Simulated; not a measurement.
**Charge state +1 of V_Na in NaGaSi2O6 (C2/c)**

Aim: the structure, spin and electronic states of V_Na in NaGaSi2O6 (C2/c) with charge +1. The model is a cell of 40 host atoms with 1 Na taken out.

Calculated with an electronic-structure code; plane-wave PAW DFT, PBEsol; relaxation and single points of a defect supercell at fixed charge in a uniform background.

**1. Set-up**

The cell holds 39 atoms: 3 Na, 4 Ga, 8 Si and 24 O. Cell: a = 6.483 Å, b = 6.483 Å, c = 10.578 Å, α = 103.0°, β = 103.0°, γ = 84.5°. It derives from NaGaSi2O6 (space group C2/c). Nearest the centre at fractional (0.300, 0.700, 0.625): O36 at 2.38 Å, O37 at 2.38 Å, O14 at 2.40 Å, O32 at 2.40 Å, O31 at 2.43 Å, O30 at 2.43 Å, O29 at 2.78 Å, O9 at 2.78 Å. The cell carries charge +1.

Known beforehand: the electronic dielectric constant, (3.09, 3.09, 3.12), and the static one, principal values (7.90, 7.97, 8.48), computed on the host (DFPT, PBEsol).

The cell's shortest repeat is 6.5 Å.

**2. Relaxation, PBEsol**

The atoms start from small random displacements, which break the site symmetry. Forces are taken at the zone centre alone. The cell holds 1 electron fewer than the neutral one, with a uniform background that keeps it neutral on the whole.

A first try with fixed occupations did not converge (60 cycles in all, 6.5 s). This run has a Fermi–Dirac width of 0.01 eV.

Contents of qp1.relax_smeared/input.yaml:

```yaml
crystal:
  lattice:
    - [4.79943929, -4.35896813, 0.00807315]
    - [4.79943929, 4.35896813, 0.00807315]
    - [-3.23626607, 0.0, 10.07128262]
  atoms:
    - { symbol: Na, position: [0.30018337, 0.69981663, 0.125] }
    - { symbol: Na, position: [0.69981663, 0.30018337, 0.375] }
    - { symbol: Ga, position: [0.90211284, 0.09788716, 0.125] }
    - { symbol: Ga, position: [0.09788716, 0.90211284, 0.375] }
    - { symbol: Si, position: [0.19917918, 0.38228882, 0.3652136] }
    - { symbol: Si, position: [0.80082082, 0.61771118, 0.1347864] }
    - { symbol: Si, position: [0.61771118, 0.80082082, 0.3847864] }
    - { symbol: Si, position: [0.38228882, 0.19917918, 0.1152136] }
    - { symbol: O, position: [0.63681277, 0.6568296, 0.49683284] }
    - { symbol: O, position: [0.3431704, 0.36318723, 0.25316716] }
    - { symbol: O, position: [0.36318723, 0.3431704, 0.00316716] }
    - { symbol: O, position: [0.6568296, 0.63681277, 0.24683284] }
    - { symbol: O, position: [0.38170265, 0.90166666, 0.34878119] }
    - { symbol: O, position: [0.09833334, 0.61829735, 0.40121881] }
    - { symbol: O, position: [0.61829735, 0.09833334, 0.15121881] }
    - { symbol: O, position: [0.90166666, 0.38170265, 0.09878119] }
    - { symbol: O, position: [0.96745061, 0.81010231, 0.18320698] }
    - { symbol: O, position: [0.18989769, 0.03254939, 0.06679302] }
    - { symbol: O, position: [0.03254939, 0.18989769, 0.31679302] }
    - { symbol: O, position: [0.81010231, 0.96745061, 0.43320698] }
    - { symbol: Na, position: [0.69981663, 0.30018337, 0.875] }
    - { symbol: Ga, position: [0.90211284, 0.09788716, 0.625] }
    - { symbol: Ga, position: [0.09788716, 0.90211284, 0.875] }
    - { symbol: Si, position: [0.19917918, 0.38228882, 0.8652136] }
    - { symbol: Si, position: [0.80082082, 0.61771118, 0.6347864] }
    - { symbol: Si, position: [0.61771118, 0.80082082, 0.8847864] }
    - { symbol: Si, position: [0.38228882, 0.19917918, 0.6152136] }
    - { symbol: O, position: [0.63681277, 0.6568296, 0.99683284] }
    - { symbol: O, position: [0.3431704, 0.36318723, 0.75316716] }
    - { symbol: O, position: [0.36318723, 0.3431704, 0.50316716] }
    - { symbol: O, position: [0.6568296, 0.63681277, 0.74683284] }
    - { symbol: O, position: [0.38170265, 0.90166666, 0.84878119] }
    - { symbol: O, position: [0.09833334, 0.61829735, 0.90121881] }
    - { symbol: O, position: [0.61829735, 0.09833334, 0.65121881] }
    - { symbol: O, position: [0.90166666, 0.38170265, 0.59878119] }
    - { symbol: O, position: [0.96745061, 0.81010231, 0.68320698] }
    - { symbol: O, position: [0.18989769, 0.03254939, 0.56679302] }
    - { symbol: O, position: [0.03254939, 0.18989769, 0.81679302] }
    - { symbol: O, position: [0.81010231, 0.96745061, 0.93320698] }
  host:
    repeats: [1, 1, 2]
    atoms:
      - { symbol: Na, position: [0.30018337, 0.69981663, 0.25] }
      - { symbol: Na, position: [0.69981663, 0.30018337, 0.75] }
      # ... 18 more atoms of the perfect host
total_charge: 1
basis:
  ecutwfc: 420
  xc_grid: 2
hamiltonian:
  xc: pbesol
  pseudopotentials: { kind: paw, paw: { folder: soft_1 }, xc_functional: pbe }
kpoints:
  mp_grid: { grid: [1, 1, 1] }
scf:
  occupations: { method: fermi_dirac, width: 0.01 }
  max_iter: 60
output:
  forces: true
  charged_corrections:
    epsilon: [3.09, 3.09, 3.12]
    static_epsilon: [[8.29, 0.0, -0.27], [0.0, 7.97, 0.0], [-0.27, 0.0, 8.09]]
    defect_position: [0.300183, 0.699817, 0.625]
relax:
  f_tol: 0.02
  max_steps: 80
  random_displacement: { seed: 9091 }
checkpoint:
  write: "../qp1.relax_smeared.run"
  compress: false
  write_wavefunctions: true
  write_every: 100000
```

On the command line:

```sh
$ dft run input.yaml --threads 4 --pin off --max-ram 15073MiB --backend cpu --events-out ev --progress --plain --runs-dir out
```

Numbers of over 12 decimals in the logs are rounded to 6 here.

Log:

```text
[... repeated set-up lines and file paths are left out, and long positions are rounded to six places ...]
Engine: dft, aarch64-unknown-linux-gnu
Pseudopotentials: kind: paw
Pseudopotential: Na, paw, valence charge 9, recommended cutoff 420 eV (normal), soft_1/Na.paw
Pseudopotential: Ga, paw, valence charge 13, recommended cutoff 420 eV (normal), soft_1/Ga.paw
Pseudopotential: Si, paw, valence charge 4, recommended cutoff 420 eV (normal), soft_1/Si.paw
Pseudopotential: O, paw, valence charge 6, recommended cutoff 420 eV (normal), soft_1/O.paw
Functional definition: PBEsol
  exchange = pbesol_x
  correlation = pbesol_c
Crystal: 39 atoms, lattice volume = 421.622 Å³
Basis set: ecut = 420 eV, 8229 PW (Γ), exchange–correlation on 90×90×144 points (8 copies of the dense FFT grid, shifted against one another)
Bands: 166, of which v1, the nominal top of the filled ones, is band 127 counted from 1 (126 counted from 0)
Symmetry: 1 space group operations
k-points: 1
Non-local potential: Na, projectors of the file, l = 0: 3, l = 1: 2, l = 2: 1
Non-local potential: Ga, projectors of the file, l = 0: 2, l = 1: 2, l = 2: 3, l = 3: 1
Non-local potential: Si, projectors of the file, l = 0: 2, l = 1: 2, l = 2: 1
Non-local potential: O, projectors of the file, l = 0: 2, l = 1: 2, l = 2: 1
PAW form: soft (Blöchl's): semilocal exchange-correlation on the pseudo side does not see the compensation charge
PAW frozen core: Na, regenerated for the run's functional, and the local potential with it (the file was generated under x = pbe(κ = 0.804, μ = 0.219515), c = pbe(β = 0.066725))
PAW frozen core: Ga, regenerated for the run's functional, and the local potential with it (the file was generated under x = pbe(κ = 0.804, μ = 0.219515), c = pbe(β = 0.066725))
PAW frozen core: Si, regenerated for the run's functional, and the local potential with it (the file was generated under x = pbe(κ = 0.804, μ = 0.219515), c = pbe(β = 0.066725))
PAW frozen core: O, regenerated for the run's functional, and the local potential with it (the file was generated under x = pbe(κ = 0.804, μ = 0.219515), c = pbe(β = 0.066725))
PAW one-centre angular grid: Na, 110 points (default); XC on 64 Gauss nodes
PAW one-centre angular grid: Ga, 590 points (default); XC on 64 Gauss nodes
PAW one-centre angular grid: Si, 110 points (default); XC on 64 Gauss nodes
PAW one-centre angular grid: O, 110 points (default); XC on 64 Gauss nodes
Initial density: superposition of atomic densities (chi_scale 0.1, normalization cell, long waves kept (reshape's long-wave potential 0.55 eV rms))
Initial wavefunctions: pseudopotential atomic-orbital guess
Functional: x = pbesol(κ = 0.804, μ = 0.123457), c = pbesol(β = 0.046)
SCF iter   1: F=—  HF=-37890.688301 eV  |F-HF|=—  |Δ(HF+E_count)|=         —  Δρ=1.29e-1  dr2=6.32e1  ethr=3.10e-3  ⟨swp⟩=6.0  Hψ=711  notcnv=0  defer=7
preconditioner: auto → LDOS  [insulator: Δε(μ)=0.078 eV  Ē_g=19.508 eV  σ=0.010 eV  W_gap=0.96  n_scr=124 (ndim 8)  ℏωp=28.5 eV  f_vac=0.013  D(μ)=7.77/eV (n_scr^D=38)  ε∞_Penn≈3.1  β→1.0]
SCF iter   2: F=—  HF=-37895.373001 eV  |F-HF|=—  |Δ(HF+E_count)|=    4.68e0  Δρ=1.47e-1  dr2=9.62e1  ethr=3.10e-3  ⟨swp⟩=5.0  Hψ=456  notcnv=0  defer=30
SCF iter   3: F=—  HF=-37874.190637 eV  |F-HF|=—  |Δ(HF+E_count)|=    2.12e1  Δρ=6.86e-2  dr2=2.45e1  ethr=3.10e-3  ⟨swp⟩=4.0  Hψ=431  notcnv=0  defer=31
SCF iter   4: F=—  HF=-37871.668834 eV  |F-HF|=—  |Δ(HF+E_count)|=    2.52e0  Δρ=4.06e-2  dr2=9.05e0  ethr=3.10e-3  ⟨swp⟩=3.0  Hψ=308  notcnv=0  defer=34
SCF iter   5: F=—  HF=-37870.477084 eV  |F-HF|=—  |Δ(HF+E_count)|=    1.19e0  Δρ=2.31e-2  dr2=2.58e0  ethr=3.10e-3  ⟨swp⟩=2.0  Hψ=233  notcnv=0  defer=34
SCF iter   6: F=—  HF=-37870.305531 eV  |F-HF|=—  |Δ(HF+E_count)|=   1.72e-1  Δρ=1.74e-2  dr2=1.94e0  ethr=1.02e-3  ⟨swp⟩=2.0  Hψ=194  notcnv=0  defer=34
SCF iter   7: F=—  HF=-37870.196078 eV  |F-HF|=—  |Δ(HF+E_count)|=   1.09e-1  Δρ=1.60e-2  dr2=1.47e0  ethr=7.64e-4  ⟨swp⟩=2.0  Hψ=136  notcnv=0  defer=34
SCF iter   8: F=—  HF=-37870.166605 eV  |F-HF|=—  |Δ(HF+E_count)|=   2.95e-2  Δρ=1.19e-2  dr2=6.80e-1  ethr=5.79e-4  ⟨swp⟩=1.0  Hψ=132  notcnv=0  defer=34
SCF iter   9: F=—  HF=-37870.137686 eV  |F-HF|=—  |Δ(HF+E_count)|=   2.89e-2  Δρ=5.24e-3  dr2=1.49e-1  ethr=2.68e-4  ⟨swp⟩=1.0  Hψ=132  notcnv=0  defer=34
SCF iter  10: F=—  HF=-37870.133688 eV  |F-HF|=—  |Δ(HF+E_count)|=   4.00e-3  Δρ=4.92e-3  dr2=1.23e-1  ethr=5.86e-5  ⟨swp⟩=2.0  Hψ=136  notcnv=0  defer=34
SCF iter  11: F=—  HF=-37870.130572 eV  |F-HF|=—  |Δ(HF+E_count)|=   3.12e-3  Δρ=2.59e-3  dr2=3.64e-2  ethr=4.83e-5  ⟨swp⟩=1.0  Hψ=191  notcnv=0  defer=34
SCF iter  12: F=—  HF=-37870.129652 eV  |F-HF|=—  |Δ(HF+E_count)|=   9.20e-4  Δρ=2.32e-3  dr2=3.36e-2  ethr=1.43e-5  ⟨swp⟩=1.0  Hψ=132  notcnv=0  defer=34
SCF iter  13: F=—  HF=-37870.128644 eV  |F-HF|=—  |Δ(HF+E_count)|=   1.01e-3  Δρ=1.93e-3  dr2=1.98e-2  ethr=1.32e-5  ⟨swp⟩=1.0  Hψ=132  notcnv=0  defer=34
SCF iter  14: F=—  HF=-37870.127457 eV  |F-HF|=—  |Δ(HF+E_count)|=   1.19e-3  Δρ=1.61e-3  dr2=1.56e-2  ethr=7.81e-6  ⟨swp⟩=2.0  Hψ=133  notcnv=0  defer=34
SCF iter  15: F=—  HF=-37870.126888 eV  |F-HF|=—  |Δ(HF+E_count)|=   5.69e-4  Δρ=7.55e-4  dr2=3.09e-3  ethr=6.15e-6  ⟨swp⟩=1.0  Hψ=132  notcnv=0  defer=34
SCF iter  16: F=—  HF=-37870.126932 eV  |F-HF|=—  |Δ(HF+E_count)|=   4.39e-5  Δρ=4.06e-4  dr2=8.90e-4  ethr=1.22e-6  ⟨swp⟩=1.0  Hψ=132  notcnv=0  defer=34
SCF iter  17: F=—  HF=-37870.126887 eV  |F-HF|=—  |Δ(HF+E_count)|=   4.50e-5  Δρ=2.95e-4  dr2=5.20e-4  ethr=3.50e-7  ⟨swp⟩=1.0  Hψ=132  notcnv=0  defer=34
SCF iter  18: F=—  HF=-37870.126845 eV  |F-HF|=—  |Δ(HF+E_count)|=   4.15e-5  Δρ=1.89e-4  dr2=1.81e-4  ethr=2.05e-7  ⟨swp⟩=1.0  Hψ=132  notcnv=0  defer=34
SCF iter  19: F=—  HF=-37870.126828 eV  |F-HF|=—  |Δ(HF+E_count)|=   1.69e-5  Δρ=1.36e-4  dr2=9.85e-5  ethr=7.12e-8  ⟨swp⟩=1.0  Hψ=132  notcnv=0  defer=34
SCF iter  20: F=—  HF=-37870.126822 eV  |F-HF|=—  |Δ(HF+E_count)|=   6.25e-6  Δρ=6.81e-5  dr2=2.71e-5  ethr=3.88e-8  ⟨swp⟩=1.0  Hψ=132  notcnv=0  defer=34
SCF iter  21: F=—  HF=-37870.126820 eV  |F-HF|=—  |Δ(HF+E_count)|=   1.77e-6  Δρ=4.48e-5  dr2=1.11e-5  ethr=1.07e-8  ⟨swp⟩=2.0  Hψ=133  notcnv=0  defer=34
SCF iter  22: F=-37870.126815 eV  HF=-37870.126820 eV  |F-HF|=4.90e-6  |Δ(HF+E_count)|=   6.58e-7  Δρ=3.09e-5  dr2=5.44e-6  ethr=3.94e-9  ⟨swp⟩=3.0  Hψ=389  notcnv=0
SCF 1 converged in 22 iterations: F = -37870.126815 eV  dr2 = 5.44e-6
  greatest PAW one-centre occupation: 0.999 electrons in one spin orbital (limit 2), on the Na atom at site 0 (counted from 0), in its partial waves of l = 0
[...]
SCF iter  14: F=—  HF=-37871.906944 eV  |F-HF|=—  |Δ(HF+E_count)|=   5.12e-8  Δρ=8.68e-6  dr2=4.08e-7  ethr=4.50e-10  ⟨swp⟩=1.0  Hψ=132  notcnv=0  defer=34
SCF iter  15: F=—  HF=-37871.906944 eV  |F-HF|=—  |Δ(HF+E_count)|=   2.41e-8  Δρ=6.90e-6  dr2=2.43e-7  ethr=1.61e-10  ⟨swp⟩=1.0  Hψ=132  notcnv=0  defer=34
SCF iter  16: F=—  HF=-37871.906944 eV  |F-HF|=—  |Δ(HF+E_count)|=   1.49e-8  Δρ=5.69e-6  dr2=1.62e-7  ethr=9.57e-11  ⟨swp⟩=1.0  Hψ=132  notcnv=0  defer=34
SCF iter  17: F=-37871.906944 eV  HF=-37871.906944 eV  |F-HF|=7.49e-8  |Δ(HF+E_count)|=   1.17e-8  Δρ=3.94e-6  dr2=8.42e-8  ethr=3.94e-11  ⟨swp⟩=3.0  Hψ=473  notcnv=0
SCF 6 converged in 17 iterations: F = -37871.906944 eV  dr2 = 8.42e-8
relax step   6: F+E_penalty+E_count = -37871.90694351 eV  Δ(F+E_penalty+E_count) = -4.448e-4 eV  max|allowed force component| = 8.748e-3 eV/Å  Δτ_max = 0.0067 Å  (17 SCF iters, accepted)
NSCF: frozen V_eff on 1 k-points
the band table was solved once a step of the walk had ended and its energy, with any forces and stress, was formed, with the checks that follow a solve (769 applications of the Hamiltonian). They found nothing against the state; [...]
SCF converged after 17 iterations
Free energy (F): -37871.906944 eV
Harris-Foulkes:  -37871.906944 eV  (|F-HF|=7.49e-8)
Internal energy: -37871.877804 eV  (E = F + TS)
E sigma→0 (E₀):  -37871.892374 eV
Entropy (-TS):   -0.029139 eV (-0.747 meV/atom)
Fermi energy:    4.970582 eV
--- Per-component energies (eV) ---
  E_band       = -1105.168207
  E_kinetic    = 5224.198789
  E_local      = -20650.160667  (includes V_loc(G=0)·N_el)
  E_nonlocal   = 1940.785020
  E_hartree    = 9190.608712
  E_xc         = -2500.867253
  E_vxc        = -2922.660711  (∫ρ·V_xc dr)
  E_paw        = -16472.165777  (= ΣΔE_a)
  E_vpaw       = -3078.568731  (= ΣTr[D̂ρ^β])
  E_aug_tail   = 0.018647  (compensation charges beyond the density's cutoff)
  E_ewald      = -14609.010668
  E_core_change = 4.715393  (= ΣΔE_core)
  E_smearing   = -0.029139  (= −TS)
  E_closure    = 0.000000  (closes the sum)
  E_deformation_potential = 14.881357  (in the stress; not in F)
  Σ components = -37871.906944   (vs F -37871.906944, Δ=0.00e0)
--- Forces (eV/Å), atoms counted from 1 ---
  atom   1  Na     0.00063669     0.00113732     0.00059354
  atom   2  Na    -0.00060471    -0.00054407    -0.00390243
  atom   3  Ga    -0.00065746    -0.00155835     0.00178950
  atom   4  Ga     0.00059253    -0.00243491     0.00187332
  atom   5  Si     0.00351275    -0.00281615     0.00145903
  atom   6  Si     0.00189965     0.00875024     0.00517917
  atom   7  Si    -0.00378991     0.00116784    -0.00286216
  atom   8  Si    -0.00072920     0.00852278    -0.00314061
  atom   9  O      0.00092317    -0.00090511     0.00151818
  atom  10  O      0.00027047    -0.00149199    -0.00246523
  atom  11  O     -0.00288504     0.00052634     0.00244444
  atom  12  O      0.00229350     0.00049704    -0.00324002
  atom  13  O     -0.00164506     0.00104803    -0.00017641
  atom  14  O      0.00135123    -0.00234935    -0.00153813
  atom  15  O     -0.00107939    -0.00232188    -0.00127027
  atom  16  O     -0.00012365    -0.00359671     0.00122524
  atom  17  O      0.00020397    -0.00013473    -0.00033961
  atom  18  O      0.00024290    -0.00133432     0.00141343
  atom  19  O     -0.00166329     0.00348130     0.00031882
  atom  20  O      0.00397479    -0.00233926     0.00027664
  atom  21  Na    -0.00021371    -0.00005733     0.00156736
  atom  22  Ga     0.00022273     0.00178643    -0.00010167
  atom  23  Ga     0.00012757    -0.00223747    -0.00411468
  atom  24  Si     0.00460709     0.00202147     0.00099364
  atom  25  Si    -0.00084555    -0.00151176    -0.00609359
  atom  26  Si    -0.00460538    -0.00451922    -0.00462468
  atom  27  Si     0.00018508    -0.00180817     0.00417043
  atom  28  O      0.00080839    -0.00062725     0.00460320
  atom  29  O     -0.00110748    -0.00077283    -0.00052465
  atom  30  O      0.00153478     0.00141085    -0.00291634
  atom  31  O     -0.00136380     0.00192115     0.00478735
  atom  32  O     -0.00160722    -0.00107527     0.00122337
  atom  33  O      0.00051680     0.00092014    -0.00150173
  atom  34  O      0.00205558    -0.00098627     0.00135017
  atom  35  O     -0.00334950    -0.00061862    -0.00008738
  atom  36  O      0.00372836     0.00004449     0.00263011
  atom  37  O     -0.00266847     0.00072761    -0.00070048
  atom  38  O     -0.00282559    -0.00135149    -0.00031572
  atom  39  O      0.00204345     0.00350850     0.00047471
  max |Σ_I F_I| component: 7.90e-5 eV/Å
--- Charged-cell corrections in eV (Makov–Payne, q = +1.000 e, ε = [[8.290, 0.000, -0.270], [0.000, 7.970, 0.000], [-0.270, 0.000, 8.090]]) ---
  F (periodic)     = -37871.906944  (uncorrected; the corrections below are reported, never added to it)
  E_corr1          = +0.311193  (monopole, q²α_M/2ε̄L, of the cell on which ε is isotropic)
  F Makov-Payne    = -37871.595751  (F + E_corr1; no measured alignment; for a localised charge, not one spread in a band: unchecked)
  no potential alignment in this run, which stands beside a crystal: run the host's input off dft write-host-input, and read the two finished runs by dft place-levels (neither reads a slab, a wire or a sheet, whose cell leaves a vacuum)
--- Band table (eV) ---
  k-point 0: bands = ["-42.8744", "-42.8744", "-42.8633", "-15.0340", [... 158 left out ...] "16.7379", "16.7879", "16.8921", "16.9840"]
--- Relaxed structure (6 steps of the walk, 6 accepted, 0 SCFs on fresh bases) ---
  F+E_penalty+E_count = -37871.90694351 eV   max|allowed force component| = 8.748e-3 eV/Å
  atoms:
    - { symbol: Na, position: [0.298423, 0.699041, 0.125180] }
    - { symbol: Na, position: [0.699446, 0.298133, 0.375811] }
    - { symbol: Ga, position: [0.903594, 0.093975, 0.125161] }
    - { symbol: Ga, position: [0.097572, 0.903123, 0.377896] }
    - { symbol: Si, position: [0.198471, 0.379941, 0.362924] }
    - { symbol: Si, position: [0.801054, 0.617977, 0.138017] }
    - { symbol: Si, position: [0.618106, 0.800102, 0.386913] }
    - { symbol: Si, position: [0.379604, 0.196463, 0.112322] }
    - { symbol: O, position: [0.642747, 0.650416, 0.495194] }
    - { symbol: O, position: [0.345038, 0.358153, 0.252020] }
    - { symbol: O, position: [0.357686, 0.346317, 0.003600] }
    - { symbol: O, position: [0.651220, 0.639946, 0.246756] }
    - { symbol: O, position: [0.380984, 0.900026, 0.353065] }
    - { symbol: O, position: [0.085664, 0.612934, 0.386986] }
    - { symbol: O, position: [0.616672, 0.096802, 0.147414] }
    - { symbol: O, position: [0.900734, 0.380917, 0.102938] }
    - { symbol: O, position: [0.967383, 0.810577, 0.184810] }
    - { symbol: O, position: [0.186968, 0.030178, 0.065526] }
    - { symbol: O, position: [0.032259, 0.187002, 0.315611] }
    - { symbol: O, position: [0.809654, 0.967150, 0.433978] }
    - { symbol: Na, position: [0.699500, 0.298146, 0.874590] }
    - { symbol: Ga, position: [0.909205, 0.088396, 0.625183] }
    - { symbol: Ga, position: [0.094461, 0.899958, 0.872466] }
    - { symbol: Si, position: [0.197505, 0.379448, 0.863460] }
    - { symbol: Si, position: [0.793165, 0.620978, 0.637749] }
    - { symbol: Si, position: [0.617626, 0.799090, 0.887420] }
    - { symbol: Si, position: [0.376598, 0.204435, 0.612605] }
    - { symbol: O, position: [0.639400, 0.652477, 0.998295] }
    - { symbol: O, position: [0.347158, 0.354831, 0.755160] }
    - { symbol: O, position: [0.360269, 0.347244, 0.501104] }
    - { symbol: O, position: [0.650334, 0.637292, 0.749233] }
    - { symbol: O, position: [0.384641, 0.911892, 0.863367] }
    - { symbol: O, position: [0.097603, 0.616578, 0.897334] }
    - { symbol: O, position: [0.616536, 0.105536, 0.642755] }
    - { symbol: O, position: [0.892122, 0.381063, 0.607583] }
    - { symbol: O, position: [0.957575, 0.814199, 0.686109] }
    - { symbol: O, position: [0.183392, 0.039991, 0.564241] }
    - { symbol: O, position: [0.030449, 0.187904, 0.816389] }
    - { symbol: O, position: [0.810564, 0.965294, 0.934723] }
```

Elapsed: 22 s, on 4 threads of Arm Neoverse V1, shared host; peak memory 0.59 GiB.

Relaxation path:

```csv
step,energy less that of the first step (eV),largest force component (eV/Å)
1,0.0000,4.9273
2,-1.0142,2.6736
3,-1.7399,0.2758
4,-1.7757,0.0853
5,-1.7797,0.0273
6,-1.7801,0.0087
```

The atoms that moved most (Å, from the sites as typed, ahead of the random displacement, the mean shift of all atoms taken out):

```csv
atom,dx,dy,dz,length
O14,-0.028,0.027,-0.145,0.150
O32,0.028,0.027,0.145,0.150
O34,0.066,0.034,-0.087,0.114
O35,-0.065,0.034,0.087,0.114
Ga22,0.000,-0.077,0.000,0.077
O36,-0.025,0.056,0.027,0.067
O37,0.025,0.056,-0.027,0.067
O9,0.015,-0.059,-0.018,0.063
```

The relaxed structure:

```xyz
39
Lattice="4.7994 -4.3590 0.0081 4.7994 4.3590 0.0081 -3.2363 0.0000 10.0713" Properties=species:S:1:pos:R:3 pbc="T T T"
Na    4.3822    1.7463    1.2688
Na    3.5716   -1.7493    3.7930
Ga    4.3827   -3.5291    1.2686
Ga    3.5798    3.5114    3.8140
Si    1.6015    0.7910    3.6598
Si    6.3639   -0.7980    1.4015
Si    5.5545    0.7933    3.9082
Si    2.4013   -0.7983    1.1359
O     4.6039    0.0334    4.9977
O     2.5593    0.0572    2.5438
O     3.3672   -0.0496    0.0419
O     5.3983   -0.0491    2.4956
O     5.0055    2.2625    3.5662
O     2.1005    2.2983    3.9031
O     2.9472   -2.2661    1.4904
O     5.8181   -2.2659    1.0471
O     7.9351   -0.6835    1.8756
O     0.8301   -0.6834    0.6617
O     0.0309    0.6745    3.1804
O     7.1232    0.6865    4.3851
Na    1.9577   -1.7495    8.8163
Ga    2.7647   -3.5779    6.3045
Ga    1.9491    3.5111    8.7949
Si   -0.0253    0.7931    8.7008
Si    4.7232   -0.7506    6.4344
Si    3.9275    0.7910    8.9489
Si    0.8061   -0.7505    6.1744
O     2.9695    0.0570   10.0645
O     0.9253    0.0334    7.6111
O     1.7740   -0.0568    5.0525
O     3.7552   -0.0569    7.5561
O     3.4285    2.2983    8.7057
O     0.5237    2.2622    9.0431
O     1.3854   -2.2274    6.4792
O     4.1443   -2.2277    6.1294
O     6.2831   -0.6250    6.9243
O    -0.7539   -0.6251    5.6844
O    -1.5941    0.6863    8.2239
O     5.4981    0.6745    9.4282
```

The largest force component ends at 0.0087 eV/Å, within the tolerance of 0.02 eV/Å. The energy fell by 1.78 eV, counted from the randomly displaced start.

Neighbours of the ideal centre at the end:

```csv
atom,distance (Å)
O31,2.401
O30,2.409
O37,2.439
O36,2.453
O32,2.551
O14,2.554
O9,2.821
O29,2.839
```

(Part 1 of 2 ends here.)

[Logs are printed without paths, hosts, clocks, repeated set-up lines and the standing remarks that a program may print on its own settings, such as how far it seeks lower states.]

[Hosts, paths, dates, database ids (printed as entryN), source tags and the programs' standing remarks are cut or masked in the printed files.]

[A defect's name tells the site on which it was built; relaxed atoms can leave that site.]

[For some hosts the program warned that the k-mesh of the response run may be too coarse for force constants and the static dielectric constant; such warnings are not shown here.]
